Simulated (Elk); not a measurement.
# Fe2B: spin-resolved bands and density of states

Aim: the bands and densities of states of Fe2B in the lowest state of several starts.

Method: PBE; all-electron APW+lo, Dirac cores, scalar-relativistic bands, in Elk 11.2.3 (patched build).

The database entry behind the starting cell differs from later determinations by our own check (0.1 to 0.3 % short, probably kX units), so it need not match the best structure at ambient conditions.

## (1) The structure

It takes space group I4/mcm (No. 140, tetragonal). The conventional cell has a = 5.099 Å, b = 5.099 Å, c = 4.240 Å, α = 90.00°, β = 90.00°, γ = 90.00°. Nearest to Fe lie 4 B at 2.18 Å and 3 Fe at 2.41 to 2.43 Å. Nearest to B lie 2 B at 2.12 Å and 8 Fe at 2.18 Å. Farther neighbours are not listed.

## (2) Ground-state run

Bands and densities of states are read from a converged potential, so the magnetic state comes first.

This is the lowest of the starts that converged (ferro ++++).

The last three numbers of an atom's line are a seed field in its sphere. It points against the wanted moment and shrinks by the factor reducebf each loop.

The input, elk.in:

```
tasks
  0

xctype
  20

rgkmax
  7.0

nempty
  8

swidth
  0.003675

reducebf
  0.5

epsengy
  1e-05

maxscl
  100

lmaxi
  3

spinpol
  .true.

sppath
  './'

avec
  -4.81785675473 4.81785675473 4.00621938421
  4.81785675473 -4.81785675473 4.00621938421
  4.81785675473 4.81785675473 -4.00621938421

atoms
  2
  'Fe.in'
  4
  0.1670000000 0.6670000000 0.8340000000   0.000000 0.000000 -0.140000
  0.3330000000 0.1670000000 0.5000000000   0.000000 0.000000 -0.140000
  0.8330000000 0.3330000000 0.1660000000   0.000000 0.000000 -0.140000
  0.6670000000 0.8330000000 0.5000000000   0.000000 0.000000 -0.140000
  'B.in'
  2
  0.7500000000 0.7500000000 0.0000000000   0.000000 0.000000 0.000000
  0.2500000000 0.2500000000 0.0000000000   0.000000 0.000000 0.000000

ngridk
  12 12 12
```

Command:

```console
$ OMP_NUM_THREADS=4 elk
```

Numbers of over 12 decimals in the logs are rounded to 6 here.

The program printed:

```text
Warning(init1): few empty states an atom for a second variation :    8.000000000
 they are its basis, with spin, DFT+U, afieldc (12 by default), in Hartree-Fock and RDMFT; 30 and more for pressures

--- INFO.OUT ---
┌─────────────────────────┐
│ Elk code version 11.2.3 │
└─────────────────────────┘

All units are atomic (Hartree, Bohr, etc.)

┌─────────────────────────────────────────────────┐
│ Ground-state run starting from atomic densities │
└─────────────────────────────────────────────────┘

Lattice vectors :
  -4.817856755       4.817856755       4.006219384
   4.817856755      -4.817856755       4.006219384
   4.817856755       4.817856755      -4.006219384

Species : 1 (Fe)
 parameters loaded from : Fe.in
 name : iron
 nuclear charge    :   -26.00000000
 electronic charge :    26.00000000
 atomic mass :    101799.2075
 muffin-tin radius :    2.250701774
 number of radial points in muffin-tin :    993
 inner part over the whole radius :   0.9928767317E-02
 number on inner part of muffin-tin    :    699
 approximate nuclear radius :   0.7160107270E-04
 number of mesh points to nuclear radius :    333
 atomic positions (lattice), magnetic fields (Cartesian) :
  1 :  -0.33300000  0.16700000 -0.16600000    0.00000000  0.00000000 -0.14000000
  2 :  -0.16700000 -0.33300000  0.50000000    0.00000000  0.00000000 -0.14000000
  3 :   0.33300000 -0.16700000  0.16600000    0.00000000  0.00000000 -0.14000000
  4 :   0.16700000  0.33300000  0.50000000    0.00000000  0.00000000 -0.14000000

Species : 2 (B)
 parameters loaded from : B.in
 name : boron
 nuclear charge    :   -5.000000000
 electronic charge :    5.000000000
 atomic mass :    19707.24742
 muffin-tin radius :    1.800000000
 number of radial points in muffin-tin :    593
 inner part over the whole radius :   0.9957276294E-02
 number on inner part of muffin-tin    :    405
 approximate nuclear radius :   0.4534157419E-04
 number of mesh points to nuclear radius :    161
 atomic positions (lattice), magnetic fields (Cartesian) :
  1 :   0.25000000  0.25000000  0.00000000    0.00000000  0.00000000  0.00000000
  2 :  -0.25000000 -0.25000000  0.00000000    0.00000000  0.00000000  0.00000000

Total number of atoms per unit cell :    6
Total muffin-tin volume :    239.8884380
 ratio of muffin-tin to unit cell volume :   0.6449214631

Spin treatment :
 spin-polarised
 global magnetic field (Cartesian) :    0.000000000       0.000000000       0.000000000
 collinear magnetisation in z-direction

Number of Bravais lattice symmetries :   16
Number of crystal symmetries         :   16
Crystal has inversion symmetry
Real symmetric eigensolver will be used

k-point grid :     12    12    12
k-point offset :    0.000000000       0.000000000       0.000000000
k-point set is reduced with full crystal symmetry group
Total number of k-points :      163

Muffin-tin radius times maximum |G+k| :    7.000000000
 using average radius
Maximum |G+k| for APW functions       :    3.332590881
Maximum (1/2)|G+k|²                   :    5.553080991
Maximum |G| for potential and density :    12.00000000
Constant for pseudocharge density :    7
 order of it for each species :   14  14
 order of it for pair densities of each species (exact exchange by exxq0 0: 14) :   11   5
Radial integration step length :    1

G-vector grid sizes :     32    32    32
Number of G-vectors :    10871

Maximum angular momentum used for
 APW functions            :    8
 outer part of muffin-tin :    6
 inner part of muffin-tin :    3

Number of empty states         :     48
Total number of valence states :    168
Total number of core states    :     44

Third-order local-orbitals added for an l without core states : T
Total number of local-orbitals :    106

Exchange-correlation functional :     20     0     0
 Perdew-Burke-Ernzerhof, Phys. Rev. Lett. 77, 3865 (1996)
 gradient requirement :    1
 generalised gradient approximation (GGA)

Smearing type :    3
 Fermi-Dirac
Smearing width :   0.3675000000E-02
Effective electronic temperature (K) :    1160.473216

Mixing type :    3
 Broyden mixing, J. Phys. A: Math. Gen. 17, L317 (1984)

Kohn-Sham potential initialised from atomic data

┌──────────────────────────────┐
│ Self-consistent loop started │
└──────────────────────────────┘

┌─────────────────┐
│ Loop number : 1 │
└─────────────────┘

Energies :
 Fermi                       :     0.293847
 sum of occupied eigenvalues :     -2972.5891064130
 electron kinetic            :      5196.6118953892
 core electron kinetic       :      4642.4830827676
 Coulomb                     :     -10107.355784628
 Coulomb potential           :     -7881.5486973919
 nuclear-nuclear             :     -915.47154428975
 electron-nuclear            :     -10536.203007031
 Hartree                     :      1344.3187666929
 Madelung                    :     -6166.5814359324
 xc potential                :     -287.18136965963
 xc effective B-field        :    -0.420674
 external B-field            :      0.000000
 exchange                    :     -225.65936106899
 correlation                 :     -5.231345
 electron entropic           :    -0.50216518628228E-02
 total energy                :     -5141.6396170020
 (external B-field energy excluded from total)

Density of states at Fermi energy :    112.7018187
 (states/Hartree/unit cell)

Estimated indirect band gap :   0.1416144216E-03
 from k-point 131 to k-point 132
Estimated direct band gap   :   0.9483899584E-03
 at k-point 14

Charges :
 core                        :    44.00000000
 valence                     :    70.00000000
 interstitial                :    6.755411643
 muffin-tins (core leakage)
  species : 1 (Fe)
   atom 1                    :    24.65808359     ( -0.2221172384E-06)
   atom 2                    :    24.65808359     ( -0.2221172384E-06)
   atom 3                    :    24.65808359     ( -0.2221172384E-06)
   atom 4                    :    24.65808359     ( -0.2221172384E-06)
  species : 2 (B)
   atom 1                    :    4.306126989     (  0.6907579947E-04)
   atom 2                    :    4.306126989     (  0.6907579947E-04)
 total in muffin-tins        :    107.2445884
 total calculated charge     :    113.9992722
 total charge                :    114.0000000
 error                       :   0.7277602980E-03

Moments :
 interstitial                :  -0.8646571667E-01
 muffin-tins
  species : 1 (Fe)
   atom 1                    :    2.263749645
   atom 2                    :    2.263749645
   atom 3                    :    2.263749645
   atom 4                    :    2.263749645
  species : 2 (B)
   atom 1                    :  -0.1063950759
   atom 2                    :  -0.1063950759
 total in muffin-tins        :    8.842208429
 total moment                :    8.755742712

[... earlier loops left out ...]

┌──────────────────┐
│ Loop number : 22 │
└──────────────────┘

Energies :
 Fermi                       :     0.380681
 sum of occupied eigenvalues :     -2963.3572263613
 electron kinetic            :      5209.6237394745
 core electron kinetic       :      4642.3701287198
 Coulomb                     :     -10118.619541859
 Coulomb potential           :     -7871.9657637715
 nuclear-nuclear             :     -915.47154428975
 electron-nuclear            :     -10568.543235368
 Hartree                     :      1365.3952377988
 Madelung                    :     -6182.6366599736
 xc potential                :     -300.69571300232
 xc effective B-field        :    -0.319489
 external B-field            :      0.000000
 exchange                    :     -226.73652983615
 correlation                 :     -5.241952
 electron entropic           :    -0.56580652367446E-02
 total energy                :     -5140.9799419399
 (external B-field energy excluded from total)

Density of states at Fermi energy :    126.0199314
 (states/Hartree/unit cell)

Estimated indirect band gap :   0.5130769659E-04
 from k-point 160 to k-point 14
Estimated direct band gap   :   0.8902202566E-03
 at k-point 80

Charges :
 core                        :    44.00000000
 valence                     :    70.00000000
 interstitial                :    6.332390518
 muffin-tins (core leakage)
  species : 1 (Fe)
   atom 1                    :    24.91849282     ( -0.2221171265E-06)
   atom 2                    :    24.91849282     ( -0.2221171265E-06)
   atom 3                    :    24.91849282     ( -0.2221171265E-06)
   atom 4                    :    24.91849282     ( -0.2221171265E-06)
  species : 2 (B)
   atom 1                    :    3.996819104     (  0.6853447347E-04)
   atom 2                    :    3.996819104     (  0.6853447347E-04)
 total in muffin-tins        :    107.6676095
 total calculated charge     :    113.9992293
 total charge                :    114.0000000
 error                       :   0.7706924381E-03

Moments :
 interstitial                :  -0.1456194057
 muffin-tins
  species : 1 (Fe)
   atom 1                    :    1.957093052
   atom 2                    :    1.957093052
   atom 3                    :    1.957093052
   atom 4                    :    1.957093052
  species : 2 (B)
   atom 1                    :  -0.1187642724
   atom 2                    :  -0.1187642724
 total in muffin-tins        :    7.590843664
 total moment                :    7.445224258

┌──────────────────────────────┐
│ Self-consistent loop stopped │
└──────────────────────────────┘

Wrote STATE.OUT
```

Wall time 20 min (4 threads of Arm Neoverse V2, shared host); peak memory 0.58 GiB.

Spin moment in the muffin-tin sphere by atom:

```csv
atom,spin moment in the muffin-tin sphere (μB)
Fe1,1.96
Fe2,1.96
Fe3,1.96
Fe4,1.96
B5,-0.12
B6,-0.12
```

This step gave:

```yaml
density_of_states_at_the_fermi_level: 4.631 states/eV/cell
moment_between_the_spheres: -0.1456 μB
magnetization: 7.445 μB
final_state: ferromagnetic
```

## (3) Bands and density of states

The potential is kept. Point names follow a standard table for this cell's lattice and can differ from other conventions. The density of states is interpolated from the levels on the mesh (so its value at the Fermi level can differ from the smeared one of the ground-state run), and the bands are solved anew along a path of special points.

The input, elk.in:

```
tasks
  10
  20
  15
  33
  73

xctype
  20

rgkmax
  7.0

nempty
  8

swidth
  0.003675

reducebf
  0.5

epsengy
  1e-05

maxscl
  100

lmaxi
  3

spinpol
  .true.

sppath
  './'

avec
  -4.81785675473 4.81785675473 4.00621938421
  4.81785675473 -4.81785675473 4.00621938421
  4.81785675473 4.81785675473 -4.00621938421

atoms
  2
  'Fe.in'
  4
  0.1670000000 0.6670000000 0.8340000000   0.000000 0.000000 -0.000140
  0.3330000000 0.1670000000 0.5000000000   0.000000 0.000000 -0.000140
  0.8330000000 0.3330000000 0.1660000000   0.000000 0.000000 -0.000140
  0.6670000000 0.8330000000 0.5000000000   0.000000 0.000000 -0.000140
  'B.in'
  2
  0.7500000000 0.7500000000 0.0000000000   0.000000 0.000000 0.000000
  0.2500000000 0.2500000000 0.0000000000   0.000000 0.000000 0.000000

ngridk
  12 12 12

wplot
  300 60 1
  -0.35000 0.25000

plot1d
  7 84
  0.00000000 0.00000000 0.00000000
  0.00000000 0.00000000 0.50000000
  -0.50000000 0.50000000 0.50000000
  0.00000000 0.00000000 0.00000000
  0.42286286 0.42286286 -0.42286286
  -0.42286286 0.57713714 0.42286286
  -0.50000000 0.50000000 0.50000000

plot3d
  0 0 0
  1 0 0
  0 1 0
  0 0 1
  21 21 21
```

Command:

```console
$ OMP_NUM_THREADS=4 elk
```

The program printed:

```text
┌─────────────────────────────────┐
│ Elk code version 11.2.3 started │
└─────────────────────────────────┘

Info(readinput): the functional depends on the density's gradient
 muffin-tin radial points multiplied by    2.00000
 (not where nrmtscf is given)

┌───────────────────┐
│ Current task : 10 │
└───────────────────┘
Info(checkmt): changed muffin-tin radius of species 1 (Fe) from   2.4000 to   2.2507

Info(findsymcrys): atomic basis shift (lattice) :
  0.5000000000      0.5000000000       0.000000000
See GEOMETRY.OUT for new atomic positions

Info(writedos):
 Total density of states written to TDOS.OUT

 Partial density of states written to PDOS_Sss_Aaaaa.OUT
 for all species and atoms

 Spin-quantisation axis :    0.000000000       0.000000000       1.000000000

 Eigenvalues of a random matrix symmetrised with the site
 symmetries in the Yₗₘ basis written to ELMIREP.OUT for all
 species and atoms. Degenerate eigenvalues correspond to
 irreducible representations of each site symmetry group

 Interstitial density of states written to IDOS.OUT

 Fermi energy is at zero in plots

 DOS units are states/Hartree/unit cell

┌───────────────────┐
│ Current task : 20 │
└───────────────────┘

Info(bandstr):
 Band structure plot written to BAND.OUT

 Fermi energy is at zero in plot

 Vertex location lines written to BANDLINES.OUT

┌───────────────────┐
│ Current task : 15 │
└───────────────────┘

Warning(init1): few empty states an atom for a second variation :    8.000000000
 they are its basis, with spin, DFT+U, afieldc (12 by default), in Hartree-Fock and RDMFT; 30 and more for pressures

Info(writelsj):
 muffin-tin L, S and J expectation values written to LSJ.OUT

┌───────────────────┐
│ Current task : 33 │
└───────────────────┘

Info(rhoplot): 3D density plot written to RHO3D.OUT

┌───────────────────┐
│ Current task : 73 │
└───────────────────┘

Info(vecplot):
 3D magnetisation density written to MAG3D.OUT

┌──────────────────┐
│ Elk code stopped │
└──────────────────┘
```

It took 8.9 min on 4 threads; peak memory 0.84 GiB.

The electronic bands at the labelled points (eV, zero at the Fermi level; # counts the bands kept):

```csv
point,up #21,up #22,up #23,up #24,down #14,down #15,down #16,down #17
Γ,0.39,1.46,1.46,2.94,-0.19,0.19,0.19,0.53
halfway,0.05,0.27,1.60,2.25,-0.26,-0.26,-0.11,0.88
X,-0.41,0.67,1.22,1.66,-0.43,0.01,0.15,0.35
halfway,-0.63,0.05,0.52,0.91,-0.29,-0.27,0.29,0.84
M,-0.38,-0.35,-0.18,-0.17,-0.46,-0.06,0.20,0.20
0.47 of the way,-0.55,-0.05,0.59,1.39,-0.16,-0.06,-0.05,0.81
Γ,0.39,1.46,1.46,2.94,-0.19,0.19,0.19,0.53
0.47 of the way,-0.19,-0.19,0.23,2.19,-0.30,0.17,0.17,0.54
Z,-0.48,-0.25,-0.25,-0.25,-0.68,-0.02,-0.02,0.21
0.48 of the way,-0.65,-0.37,-0.36,1.92,0.07,0.12,0.80,0.90
Z0,-0.48,-0.25,-0.25,-0.25,-0.68,-0.02,-0.02,0.21
halfway,-0.41,-0.32,-0.19,-0.19,-0.54,0.03,0.14,0.14
M,-0.38,-0.35,-0.18,-0.17,-0.46,-0.06,0.20,0.20
```

The density of states has structure finer than the step of the table below, so its rows give means over 0.5 eV, whole bins alone (the curve runs from -9.52 to 6.75 eV). Peaks (eV: height): up -3.65: 8.44, -1.96: 4.65, -1.25: 6.08, -0.76: 5.60; down -3.32: 3.50, -2.07: 5.67, 0.33: 3.44, 0.93: 6.58; Fe1 d up -3.65: 1.56, -1.96: 1.04, -1.25: 1.43, -0.76: 1.30; Fe1 d down -3.32: 0.424, -2.07: 1.03, 0.33: 0.779, 0.93: 1.54; B5 p up -4.46: 0.182, -3.70: 0.198, 2.99: 0.138, 4.90: 0.164.

The density of states by energy, zero at the Fermi level; means over each step; values in states/eV/cell:

```csv
energy (eV),up,down,Fe1 d up,Fe1 d down,B5 p up,B5 p down
-9.0,0.428,0.401,0.0143,0.00954,0.0185,0.0177
-8.5,0.327,0.307,0.0140,0.00899,0.0181,0.0174
-8.0,0.317,0.283,0.0168,0.0100,0.0211,0.0196
-7.5,0.455,0.341,0.0246,0.0125,0.0360,0.0283
-7.0,0.557,0.451,0.0316,0.0169,0.0428,0.0424
-6.5,0.931,0.663,0.0554,0.0238,0.0698,0.0627
-6.0,1.10,0.794,0.0908,0.0339,0.0767,0.0710
-5.5,1.30,0.826,0.134,0.0463,0.0890,0.0705
-5.0,1.61,1.12,0.205,0.0791,0.100,0.0946
-4.5,2.17,1.04,0.331,0.0840,0.129,0.0916
-4.0,3.68,1.35,0.616,0.128,0.135,0.124
-3.5,6.59,1.95,1.20,0.224,0.160,0.181
-3.0,3.35,2.35,0.653,0.266,0.0443,0.182
-2.5,2.87,3.91,0.607,0.632,0.0185,0.120
-2.0,3.55,4.52,0.790,0.826,0.0154,0.0803
-1.5,4.17,2.39,0.962,0.458,0.0240,0.0335
-1.0,5.13,2.04,1.20,0.416,0.0305,0.0134
-0.5,3.78,2.42,0.874,0.520,0.0237,0.0104
0.0,1.95,2.77,0.402,0.624,0.0406,0.0169
0.5,1.08,3.37,0.195,0.770,0.0433,0.0264
1.0,0.803,5.56,0.124,1.30,0.0488,0.0354
1.5,1.15,3.77,0.166,0.890,0.0984,0.0155
2.0,0.594,2.46,0.0793,0.546,0.0567,0.0417
2.5,0.515,1.11,0.0629,0.216,0.0485,0.0439
3.0,1.08,1.41,0.124,0.250,0.107,0.0947
3.5,0.409,0.570,0.0436,0.0905,0.0483,0.0459
4.0,0.147,1.11,0.0158,0.160,0.0141,0.0897
4.5,1.13,0.647,0.110,0.0899,0.0938,0.0627
5.0,1.42,0.126,0.125,0.0172,0.152,0.0108
5.5,0.913,1.60,0.0744,0.188,0.117,0.129
6.0,0.621,1.42,0.0471,0.155,0.0901,0.146
```

## (4) Results

```yaml
state: ferromagnetic
largest_moment: 1.96 μB
```

What this shows: Right at the Fermi level (the table gives means over its steps) the density of states is 1.9 states/eV a cell for spin up and 2.7 for spin down. Within the window shown, the centres of the Fe1 d states of the two spins lie 1.8 eV apart, a rough measure of the splitting of the spins. The state is the lowest of the starts that converged. These are Kohn–Sham levels without spin–orbit coupling.

[Logs and program files are shortened in this print: banners, set-up blocks, solver, clock and traceback lines can be left out without a mark of their own.]

[Logs are printed without paths, hosts, clocks, repeated set-up lines and the standing remarks that a program may print on its own settings, such as how far it seeks lower states.]

[Hosts, paths, dates, database ids (printed as entryN), source tags and the programs' standing remarks are cut or masked in the printed files.]

[Where a cell is said to come from a database of computed structures, the database is the Materials Project.]
